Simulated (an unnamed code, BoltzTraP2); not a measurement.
**Band extrema and thermoelectric coefficients of NaCoO2**

Aim: where do the bands of NaCoO2 have their extrema, how heavy are electrons and holes, and what Seebeck coefficient follows?

Main program and level: unnamed code; DFT PBEsol, scalar-relativistic, plane waves, PAW.

This is a report of a sequence of runs, with most program output left out.

## (1) The starting structure

Symmetry: R3m, No. 160, trigonal system. The conventional cell has a = 3.019 Å, b = 3.019 Å, c = 16.418 Å, α = 90.00°, β = 90.00°, γ = 120.00°. Na has 6 O at 2.38 to 2.44 Å nearest. Co has 6 O at 2.05 Å nearest. O has 3 Co at 2.05 Å and 3 Na at 2.44 Å nearest. Nearest to O lie 3 Co at 2.05 Å and 3 Na at 2.38 Å. Farther neighbours and most contacts between anions are not listed.

## (2) A first look on a coarse mesh

A cheap first run: it tells metal from semiconductor and sets the mesh and the occupations of what follows.

input.yaml reads:

```yaml
crystal:
  lattice:
    - [1.50955, 0.871539, 5.472544]
    - [-1.50955, 0.871539, 5.472544]
    - [0.0, -1.743078, 5.472544]
  atoms:
    - { symbol: Na, position: [0.831025, 0.831025, 0.831025] }
    - { symbol: Co, position: [0.000565, 0.000565, 0.000565] }
    - { symbol: O, position: [0.601672, 0.601672, 0.601672] }
    - { symbol: O, position: [0.399094, 0.399094, 0.399094] }
kpoints:
  mp_grid: { grid: [9, 9, 9] }
hamiltonian:
  xc: pbesol
scf:
  occupations: { method: gaussian, width: 0.1 }
output:
  forces: true
  stress: true
  eigenvalues: true
```

Started as:

```sh
$ dft run input.yaml --threads 2 --pin off --max-ram 5120MiB --backend cpu --events-out ev --progress --plain --runs-dir out
```

It took 2.5 s on 2 threads of Intel Xeon Platinum 8488C (Sapphire Rapids), shared host; peak memory 0.42 GiB; 4.9 s of CPU time.

This run has no spin polarisation, although Co can carry a moment.

Numbers from this step:

```yaml
free_energy: -7690.2196 eV
pressure: -20.94 GPa
energy_per_atom: -1922.5549 eV
volume_per_atom: 10.80 Å³
vbm_k: 0.2222, 0.4444, 0.4444
cbm_k: 0.2222, 0.4444, 0.4444
gap_on_the_ground_state_mesh: 0.6389 eV
direct_gap_on_the_ground_state_mesh: 0.6389 eV
```

Force by atom:

```tsv
atom	x (eV/Å)	y (eV/Å)	z (eV/Å)	size
Na1	0.00	0.00	-0.10	0.10
Co2	0.00	0.00	0.07	0.07
O3	0.00	0.00	1.77	1.77
O4	0.00	0.00	-1.74	1.74
```

The cell starts stretched (-20.9 GPa), and the mesh shows a gap of 0.64 eV.

## (3) Rough relaxation

The start is far from rest, so a rough relaxation on the coarse mesh comes first.

Edit input.yaml of step 2 so:

```diff
@@ -20 +20,6 @@
   eigenvalues: true
+relax:
+  adjacent_minimum: "off"
+  f_tol: 0.05
+  max_steps: 80
+  cell: { stress_tol: 0.5 }
```

Elapsed: 22 s, on 2 threads; peak memory 0.48 GiB.

Step by step:

```tsv
step	energy less that of the first step (eV)	largest force component (eV/Å)	pressure (GPa)	volume (Å³)
1	0.0000	1.7691	-20.94	43.20
2	-0.4161	0.9513	-11.98	40.29
3	-0.5412	0.4159	5.19	36.92
4	-0.5558	0.0562	-0.11	37.68
5	-0.5560	0.0105	0.04	37.70
6*	-0.5436	0.0096	-0.52	37.70
7	-0.5444	0.0027	0.01	37.58
8*	-0.5439	0.0027	-0.01	37.58
```

Relaxation steps marked * repeat the geometry before them on a plane-wave basis chosen anew for their cell, so energy and pressure can jump there.

Forces are held to the 6 operations that the run works with; a distortion that breaks them can't arise in this run.

```tsv
conventional cell, symmetrised	before	after	change
a (Å)	3.019	2.873	-4.8 %
b (Å)	3.019	2.873	-4.8 %
c (Å)	16.418	15.774	-3.9 %
volume (Å³/atom)	10.80	9.40	-13.0 %
```

The atoms that moved most (Å, as changes of fractional coordinates times the final cell):

```tsv
atom	dx	dy	dz	length
O3	0.000	0.000	0.060	0.060
O4	0.000	0.000	-0.055	0.055
Na1	0.000	0.000	-0.010	0.010
Co2	0.000	0.000	0.005	0.005
```

Final coordinates:

```cif
data_structure
_symmetry_space_group_name_H-M 'P 1'
_symmetry_Int_Tables_number 1
_cell_length_a 5.5134
_cell_length_b 5.5134
_cell_length_c 5.5134
_cell_angle_alpha 30.204
_cell_angle_beta 30.204
_cell_angle_gamma 30.204
_cell_volume 37.58
loop_
_atom_site_label
_atom_site_type_symbol
_atom_site_fract_x
_atom_site_fract_y
_atom_site_fract_z
_atom_site_occupancy
Na1 Na 0.83038 0.83038 0.83038 1
Co2 Co 0.00088 0.00088 0.00088 1
O3 O 0.60549 0.60549 0.60549 1
O4 O 0.39560 0.39560 0.39560 1
```

This step gave:

```
free energy                         : -7690.7634 eV
pressure                            : -0.01093 GPa
energy per atom                     : -1922.6909 eV
volume per atom                     : 9.396 Å³
VBM k                               : 0.3333, 0.4444, -0.4444
gap on the ground-state mesh        : 0.9101 eV
direct gap on the ground-state mesh : 0.9201 eV
```

The relaxation ends with a largest force component of 0.0027 eV/Å and a pressure of -0.01 GPa.

## (4) Relaxation

Band edges move by tens of meV for each per cent of volume, so cell and ions are relaxed before anything is read from the bands.

input.yaml reads:

```yaml
crystal:
  lattice:
    - [1.4364440261, 0.8293313451, 5.2580198891]
    - [-1.4364440261, 0.8293313451, 5.2580198891]
    - [0.0, -1.6586626903, 5.2580198891]
  atoms:
    - { symbol: Na, position: [0.8303787558, 0.8303787558, 0.8303787558] }
    - { symbol: Co, position: [0.0008842174, 0.0008842174, 0.0008842174] }
    - { symbol: O, position: [0.6054928623, 0.6054928623, 0.6054928623] }
    - { symbol: O, position: [0.3956001645, 0.3956001645, 0.3956001645] }
kpoints:
  mp_grid: { grid: [12, 12, 12] }
hamiltonian:
  xc: pbesol
scf:
  occupations: { method: gaussian, width: 0.02 }
output:
  forces: true
  stress: true
  eigenvalues: true
  write_density: true
  write_potential: true
  elf: true
  volumetric_format: npy
relax:
  adjacent_minimum: "off"
  f_tol: 0.005
  max_steps: 80
  cell: { stress_tol: 0.05 }
```

Wall time 14 s (2 threads); peak memory 0.55 GiB; 27 s of CPU time.

Little changed from the start: no atom moved by 0.005 Å and no cell edge by 0.1 %.

This step gave:

```
free energy                         : -7690.7635 eV
pressure                            : -0.01022 GPa
VBM k                               : 0.3333, -0.5, -0.5
CBM k                               : 0.1667, 0.4167, 0.4167
gap on the ground-state mesh        : 0.8306 eV
direct gap on the ground-state mesh : 0.8927 eV
```

Valence density in the ac plane of the conventional cell at fractional y = 0.000, with atoms of Na and Co and O within 0.2 Å of it. It is the smooth field of the valence electrons, not physical close to the nuclei.

Values in e/Å³, 24 rows by 14 columns, each cell a mean:
```
17 11  5  2  1  0  0  0  0  0  1  2  6 13
 0  0  0  0  0  0  1  1  0  0  0  0  0  0
 0  0  0  0  0  0  0  0  0  0  0  0  0  0
12  9  4  1  0  0  0  0  0  0  0  2  5 10
10  8  4  1  0  0  0  0  0  0  0  1  4  8
 0  0  0  0  0  0  0  0  0  0  0  0  0  0
 0  0  0  0  0  1  1  1  1  0  0  0  0  0
 0  0  0  0  0  1  1  1  1  1  0  0  0  0
 3  2  2  1  1  0  1  1  1  0  1  1  2  2
 7  5  3  1  1  0  0  0  0  0  1  2  4  6
 1  1  1  0  0  0  0  0  0  0  0  0  1  1
 0  0  0  0  0  0  0  0  0  0  0  0  0  0
 0  0  0  0  0  0  0  0  0  0  0  0  0  0
 3  2  1  1  0  0  0  0  0  0  0  1  2  2
 7  6  3  1  1  0  0  0  0  0  1  2  4  6
 1  1  1  1  0  1  1  1  1  0  0  1  1  1
 0  0  0  0  0  1  1  1  1  0  0  0  0  0
 0  0  0  0  0  0  1  1  1  0  0  0  0  0
 0  0  0  0  0  0  0  0  0  0  0  0  0  0
 0  0  0  0  0  0  0  0  0  0  0  0  0  0
 0  0  0  0  0  0  0  0  0  0  0  0  0  0
 0  0  0  0  0  0  0  0  0  0  0  0  0  0
 1  1  1  0  0  0  1  1  1  0  0  0  1  1
32 21  8  2  1  0  0  0  0  0  1  3 10 24
```
Columns run along a (2.9 Å), rows up along c (15.8 Å), edges of the conventional cell, whose origin can differ from the input's. Atoms in or near the plane, at fractional coordinates: Na at (0.00, 0.83), Co at (0.00, 0.00), O at (0.00, 0.61), O at (0.00, 0.40).

ELF in the ac plane of the conventional cell at fractional y = 0.000, with atoms of Na and Co and O within 0.2 Å of it. It is the smooth field of the valence electrons, not physical close to the nuclei.

Values, 24 rows by 14 columns, each cell a mean:
```
0.68 0.60 0.42 0.23 0.18 0.23 0.30 0.33 0.29 0.23 0.19 0.26 0.44 0.62
0.19 0.17 0.14 0.19 0.33 0.49 0.59 0.62 0.58 0.47 0.30 0.17 0.15 0.17
0.17 0.15 0.11 0.09 0.15 0.26 0.37 0.42 0.36 0.25 0.14 0.10 0.12 0.16
0.42 0.48 0.52 0.40 0.16 0.05 0.05 0.06 0.05 0.06 0.22 0.44 0.51 0.45
0.44 0.47 0.48 0.34 0.14 0.06 0.09 0.11 0.08 0.06 0.17 0.39 0.49 0.47
0.12 0.11 0.08 0.10 0.20 0.35 0.47 0.52 0.45 0.33 0.18 0.09 0.09 0.11
0.03 0.04 0.08 0.17 0.31 0.43 0.52 0.56 0.52 0.42 0.29 0.15 0.08 0.04
0.19 0.17 0.15 0.13 0.14 0.17 0.19 0.21 0.19 0.17 0.14 0.14 0.15 0.18
0.64 0.66 0.64 0.50 0.30 0.18 0.17 0.18 0.16 0.19 0.35 0.55 0.65 0.65
0.53 0.64 0.76 0.76 0.58 0.31 0.14 0.10 0.16 0.36 0.65 0.78 0.74 0.62
0.78 0.76 0.70 0.54 0.33 0.15 0.06 0.04 0.07 0.17 0.37 0.60 0.72 0.77
0.23 0.20 0.14 0.07 0.06 0.10 0.17 0.20 0.15 0.07 0.04 0.08 0.15 0.21
0.40 0.36 0.26 0.13 0.06 0.08 0.12 0.14 0.11 0.06 0.07 0.17 0.28 0.37
0.79 0.80 0.77 0.65 0.42 0.21 0.08 0.05 0.10 0.24 0.49 0.70 0.78 0.79
0.51 0.62 0.75 0.74 0.55 0.29 0.15 0.12 0.16 0.33 0.61 0.76 0.73 0.59
0.58 0.56 0.50 0.35 0.21 0.15 0.17 0.20 0.17 0.16 0.23 0.39 0.51 0.57
0.09 0.09 0.10 0.13 0.18 0.23 0.27 0.28 0.25 0.21 0.16 0.11 0.09 0.09
0.03 0.04 0.08 0.19 0.35 0.49 0.58 0.61 0.57 0.46 0.30 0.15 0.07 0.03
0.02 0.03 0.05 0.10 0.17 0.23 0.27 0.29 0.26 0.22 0.15 0.08 0.04 0.02
0.01 0.01 0.01 0.02 0.04 0.07 0.12 0.14 0.12 0.08 0.04 0.02 0.01 0.01
0.02 0.02 0.02 0.03 0.04 0.07 0.11 0.13 0.11 0.08 0.04 0.03 0.02 0.02
0.09 0.09 0.11 0.16 0.24 0.32 0.36 0.37 0.35 0.30 0.21 0.13 0.10 0.09
0.29 0.24 0.18 0.18 0.31 0.46 0.55 0.58 0.54 0.42 0.26 0.17 0.19 0.26
0.84 0.76 0.55 0.30 0.17 0.17 0.20 0.21 0.19 0.16 0.18 0.35 0.61 0.79
```
Columns run along a (2.9 Å), rows up along c (15.8 Å), edges of the conventional cell, whose origin can differ from the input's. Atoms in or near the plane, at fractional coordinates: Na at (0.00, 0.83), Co at (0.00, 0.00), O at (0.00, 0.61), O at (0.00, 0.40).

Electrostatic potential energy in the ac plane of the conventional cell at fractional y = 0.000, with atoms of Na and Co and O within 0.2 Å of it. With pseudopotentials it is smooth inside the atoms' cores, unlike the true potential.

Values in eV, 24 rows by 14 columns, each cell a mean:
```
-38 -36 -29 -13   2   9  11  12  11   9  -1 -17 -30 -37
  5   6   9  11  12  12  12  12  13  13  11  10   8   6
  6   7   9  11  12  13  13  13  13  13  12  10   8   7
-38 -35 -22  -3   7  10  11  11  11   9   5  -7 -26 -36
-34 -30 -18  -1   7  10  11  12  11  10   6  -5 -21 -32
  8   9  10  11  12  13  13  13  13  12  12  11  10   9
 14  14  13  13  12  10  10   9  10  11  12  13  13  14
 13  13  12  11   8   3  -1  -3   0   4   9  11  12  13
-15 -11  -3   6   9   6   3   2   4   7   9   4  -5 -12
-41 -35 -23  -3  11  12  13  12  13  12   9  -9 -26 -37
  2   4   8  12  13  12  12  12  12  12  13  11   7   3
 13  13  12  11   9   8   7   6   7   8  10  11  12  13
 13  13  12  11  10   8   7   7   7   9  10  11  12  13
-11  -8   0   9  12  12  12  12  12  12  12   7  -2  -9
-42 -36 -24  -4  10  11  11  11  11  11   8 -10 -27 -38
 -2   1   5   9   7   4   0  -2   0   4   8   8   4   0
 14  14  13  12   9   6   2   1   3   6  10  12  13  14
 14  14  14  13  13  12  11  11  11  12  13  14  14  14
 13  13  13  13  13  12  12  12  12  12  13  13  13  13
 11  11  11  10   9   8   7   7   7   8   9  10  11  11
 11  11  11  10  10   9   8   7   8   9  10  11  11  11
 13  13  13  13  13  12  12  12  12  12  13  13  13  13
 -5  -3   2   7  10  12  12  12  12  11  10   6   1  -3
-44 -43 -38 -21  -2   8  11  12  11   7  -6 -26 -40 -44
```
Columns run along a (2.9 Å; values clipped at the 3rd and 97th percentile), rows up along c (15.8 Å), edges of the conventional cell, whose origin can differ from the input's. Atoms in or near the plane, at fractional coordinates: Na at (0.00, 0.83), Co at (0.00, 0.00), O at (0.00, 0.61), O at (0.00, 0.40).

## (5) Tighter thresholds

The runs that follow take small differences, which need a base closer to rest than an ordinary relaxation gives.

Edit input.yaml of step 4 so:

```diff
@@ -15,3 +15,3 @@
 scf:
-  occupations: { method: gaussian, width: 0.02 }
+  occupations: { method: fixed }
 output:
@@ -26,4 +26,4 @@
   adjacent_minimum: "off"
-  f_tol: 0.005
-  max_steps: 80
-  cell: { stress_tol: 0.05 }
+  f_tol: 0.001
+  max_steps: 60
+  cell: { stress_tol: 0.01 }
```

Wall time 35 s (2 threads); peak memory 0.55 GiB; 68 s of CPU time.

Little changed from the start: no atom moved by 0.005 Å and no cell edge by 0.1 %.

This step gave:

```yaml
free_energy: -7690.7634 eV
pressure: 0.001889 GPa
volume_per_atom: 9.395 Å³
gap_on_the_ground_state_mesh: 0.8308 eV
```

Valence density in the ac plane of the conventional cell at fractional y = 0.000, with atoms of Na and Co and O within 0.2 Å of it. It is the smooth field of the valence electrons, not physical close to the nuclei.

Ten steps, logarithmic in the rise over the least value, from '_' (0 e/Å³) to '@' (32 e/Å³), each cell a mean:
```
%%##++--::..........::==**%%
..............::............
....______________________..
####++--____________..--**##
##**++::____________..--++##
__________..........________
________....::::::....______
..........::::::::::........
====--::::..::::....::::--==
****++--::..______..::==++**
----::..____________....::--
____________________________
____________________________
====--::..__________..::--==
****++--::..........::==++**
----::::..::::::::....::::--
______....::::::::......____
________....::::::....______
____________....____________
____________________________
____________________________
__________..........________
----::......::::::......::--
@@@@##==::..........::++##@@
```
Columns run along a (2.9 Å), rows up along c (15.8 Å), edges of the conventional cell, whose origin can differ from the input's. Atoms in or near the plane, at fractional coordinates: Na at (0.00, 0.83), Co at (0.00, 0.00), O at (0.00, 0.61), O at (0.00, 0.40).

Electrostatic potential energy in the ac plane of the conventional cell at fractional y = 0.000, with atoms of Na and Co and O within 0.2 Å of it. With pseudopotentials it is smooth inside the atoms' cores, unlike the true potential.

Values in eV, 24 rows by 14 columns, each cell a mean:
```
-38 -36 -29 -13   2   9  11  12  11   9  -1 -17 -30 -37
  5   6   9  11  12  12  12  12  13  13  11  10   8   6
  6   7   9  11  12  13  13  13  13  13  12  10   8   7
-38 -35 -22  -3   7  10  11  11  11   9   5  -7 -26 -36
-34 -30 -18  -1   7  10  11  12  11  10   6  -5 -21 -32
  8   9  10  11  12  13  13  13  13  12  12  11  10   9
 14  14  13  13  12  10  10   9  10  11  12  13  13  14
 13  13  12  11   8   3  -1  -3   0   4   9  11  12  13
-15 -11  -3   6   9   6   3   2   4   7   9   4  -5 -12
-41 -35 -23  -3  11  12  13  12  13  12   9  -9 -26 -37
  2   4   8  12  13  12  12  12  12  12  13  11   7   3
 13  13  12  11   9   8   7   6   7   8  10  11  12  13
 13  13  12  11  10   8   7   7   7   9  10  11  12  13
-11  -8   0   9  12  12  12  12  12  12  12   7  -2  -9
-42 -36 -24  -4  10  11  11  11  11  11   8 -10 -27 -38
 -2   1   5   9   7   4   0  -2   0   4   8   9   4   0
 14  14  13  12   9   6   2   1   3   6  10  12  13  14
 14  14  14  13  13  12  11  11  11  12  13  14  14  14
 13  13  13  13  13  12  12  12  12  12  13  13  13  13
 11  11  11  10   9   8   7   7   7   8   9  10  11  11
 11  11  11  10  10   9   8   7   8   9  10  11  11  11
 13  13  13  13  13  12  12  12  12  12  13  13  13  13
 -5  -3   2   7  10  12  12  12  12  11  10   6   1  -3
-44 -43 -38 -21  -2   8  11  12  11   7  -6 -26 -40 -44
```
Columns run along a (2.9 Å; values clipped at the 3rd and 97th percentile), rows up along c (15.8 Å), edges of the conventional cell, whose origin can differ from the input's. Atoms in or near the plane, at fractional coordinates: Na at (0.00, 0.83), Co at (0.00, 0.00), O at (0.00, 0.61), O at (0.00, 0.40).

ELF in the ac plane of the conventional cell at fractional y = 0.000, with atoms of Na and Co and O within 0.2 Å of it. It is the smooth field of the valence electrons, not physical close to the nuclei.

Values, 24 rows by 14 columns, each cell a mean:
```
0.68 0.60 0.42 0.23 0.18 0.23 0.30 0.33 0.29 0.23 0.19 0.26 0.44 0.62
0.19 0.17 0.14 0.19 0.33 0.49 0.59 0.62 0.58 0.47 0.30 0.17 0.15 0.17
0.17 0.15 0.11 0.09 0.15 0.26 0.37 0.42 0.36 0.25 0.14 0.10 0.12 0.16
0.42 0.48 0.52 0.40 0.16 0.05 0.05 0.06 0.05 0.06 0.22 0.44 0.51 0.45
0.44 0.47 0.48 0.34 0.14 0.06 0.09 0.11 0.08 0.06 0.17 0.39 0.49 0.47
0.12 0.11 0.08 0.10 0.20 0.35 0.47 0.52 0.45 0.33 0.18 0.09 0.09 0.11
0.03 0.04 0.08 0.17 0.31 0.43 0.52 0.56 0.52 0.42 0.29 0.15 0.08 0.04
0.19 0.17 0.15 0.13 0.14 0.17 0.19 0.21 0.19 0.17 0.14 0.14 0.15 0.18
0.64 0.66 0.64 0.50 0.30 0.18 0.17 0.18 0.16 0.19 0.35 0.55 0.65 0.65
0.53 0.64 0.76 0.76 0.58 0.31 0.14 0.10 0.16 0.36 0.65 0.78 0.74 0.62
0.78 0.76 0.70 0.54 0.33 0.15 0.06 0.04 0.07 0.17 0.37 0.60 0.72 0.77
0.23 0.20 0.14 0.07 0.06 0.10 0.17 0.20 0.15 0.07 0.04 0.08 0.15 0.21
0.40 0.36 0.26 0.13 0.06 0.08 0.12 0.14 0.11 0.06 0.07 0.17 0.28 0.37
0.79 0.80 0.77 0.65 0.42 0.21 0.08 0.05 0.10 0.24 0.49 0.70 0.78 0.79
0.51 0.62 0.75 0.74 0.55 0.29 0.15 0.12 0.16 0.33 0.61 0.76 0.73 0.59
0.58 0.56 0.50 0.35 0.21 0.15 0.17 0.20 0.17 0.16 0.23 0.39 0.51 0.57
0.09 0.09 0.10 0.13 0.18 0.23 0.27 0.28 0.25 0.21 0.16 0.11 0.09 0.09
0.03 0.04 0.08 0.19 0.35 0.49 0.58 0.61 0.57 0.46 0.30 0.15 0.07 0.03
0.02 0.03 0.05 0.10 0.17 0.23 0.27 0.29 0.26 0.22 0.15 0.08 0.04 0.02
0.01 0.01 0.01 0.02 0.04 0.07 0.12 0.14 0.12 0.08 0.04 0.02 0.01 0.01
0.02 0.02 0.02 0.03 0.04 0.07 0.11 0.13 0.11 0.08 0.04 0.03 0.02 0.02
0.09 0.09 0.11 0.16 0.24 0.32 0.36 0.37 0.35 0.30 0.21 0.13 0.10 0.09
0.29 0.24 0.18 0.18 0.31 0.46 0.55 0.58 0.54 0.42 0.26 0.17 0.19 0.26
0.84 0.76 0.55 0.30 0.17 0.17 0.20 0.21 0.19 0.16 0.18 0.35 0.61 0.79
```
Columns run along a (2.9 Å), rows up along c (15.8 Å), edges of the conventional cell, whose origin can differ from the input's. Atoms in or near the plane, at fractional coordinates: Na at (0.00, 0.83), Co at (0.00, 0.00), O at (0.00, 0.61), O at (0.00, 0.40).

## (6) Band mesh and path

A mesh of 18×18×18 points at fixed density shows where the extrema lie and feeds the interpolation.

input.yaml reads:

```yaml
crystal:
  lattice:
    - [1.4363629891, 0.8292845584, 5.2580791453]
    - [-1.4363629891, 0.8292845584, 5.2580791453]
    - [0.0, -1.6585691169, 5.2580791453]
  atoms:
    - { symbol: Na, position: [0.8303788645, 0.8303788645, 0.8303788645] }
    - { symbol: Co, position: [0.000879963, 0.000879963, 0.000879963] }
    - { symbol: O, position: [0.605488323, 0.605488323, 0.605488323] }
    - { symbol: O, position: [0.3956088495, 0.3956088495, 0.3956088495] }
kpoints:
  mp_grid: { grid: [12, 12, 12] }
  band_path:
    path:
      - [[0.0, 0.0, 0.0], [-0.5, -0.5, -0.5], [-0.5, -0.18324961, -0.81675039]]
      - [[-0.18324961, 0.18324961, -0.5], [0.0, 0.0, -0.5], [0.0, 0.0, 0.0], [0.0, 0.34162481, -0.34162481]]
      - [[-0.34162481, 0.0, -0.65837519], [-0.5, 0.0, -0.5], [0.0, 0.0, 0.0]]
    npoints: 8
hamiltonian:
  xc: pbesol
scf:
  occupations: { method: gaussian, width: 0.01 }
  n_extra_bands: 10
output:
  eigenvalues: true
  boltztrap: { nscf_kmesh: [18, 18, 18] }
checkpoint:
  read: start.run
  write: ck
  compress: false
  write_wavefunctions: false
  write_every: 100000
```

It took 18 s on 2 threads; peak memory 0.58 GiB; 36 s of CPU time.

This step gave:

* gap on the ground-state mesh: 0.8309 eV

The electronic bands at the labelled points (eV, zero at the Fermi level of the run; v1 is the highest filled band, c1 the lowest empty one):

```tsv
point	v4	v3	v2	v1	c1	c2	c3
Γ	-2.77	-1.65	-1.65	-0.73	1.63	1.63	2.87
halfway	-2.76	-1.65	-1.65	-0.59	1.62	1.62	3.53
T	-2.74	-1.65	-1.65	-0.50	1.61	1.61	4.44
halfway	-3.30	-1.22	-0.91	-0.57	0.63	1.15	5.44
H2	-4.55	-1.42	-0.72	-0.71	0.95	1.01	6.94
jump to H0	-4.55	-1.42	-0.72	-0.71	0.95	1.01	6.94
halfway	-4.23	-1.40	-0.95	-0.68	1.06	1.14	6.69
L	-4.15	-1.57	-1.07	-0.78	1.22	1.51	6.18
halfway	-2.89	-1.37	-0.93	-0.64	0.81	1.40	4.66
Γ	-2.77	-1.65	-1.65	-0.73	1.63	1.63	2.87
halfway	-2.95	-1.25	-0.75	-0.72	0.93	0.98	5.28
S0	-4.52	-1.42	-0.73	-0.69	0.94	1.02	6.98
jump to S2	-4.52	-1.42	-0.73	-0.69	0.94	1.02	6.98
halfway	-4.00	-1.42	-0.94	-0.74	1.03	1.21	6.65
F	-3.85	-1.61	-1.07	-0.79	1.03	1.52	6.45
halfway	-2.91	-1.41	-0.93	-0.54	0.53	1.41	5.04
Γ	-2.77	-1.65	-1.65	-0.73	1.63	1.63	2.87
```

The path shows an indirect gap of 0.95 eV (valence top between T and H2, conduction bottom between F and Γ). The least direct gap is 1.06 eV.

[end of part 1 of 2]

[Launcher and loader lines and one remark on files are left out of these logs.]

[Logs are printed without paths, hosts, clocks, repeated set-up lines and the standing remarks that a program may print on its own settings, such as how far it seeks lower states.]

[Hosts, paths, dates, database ids (printed as entryN), source tags and the programs' standing remarks are cut or masked in the printed files.]
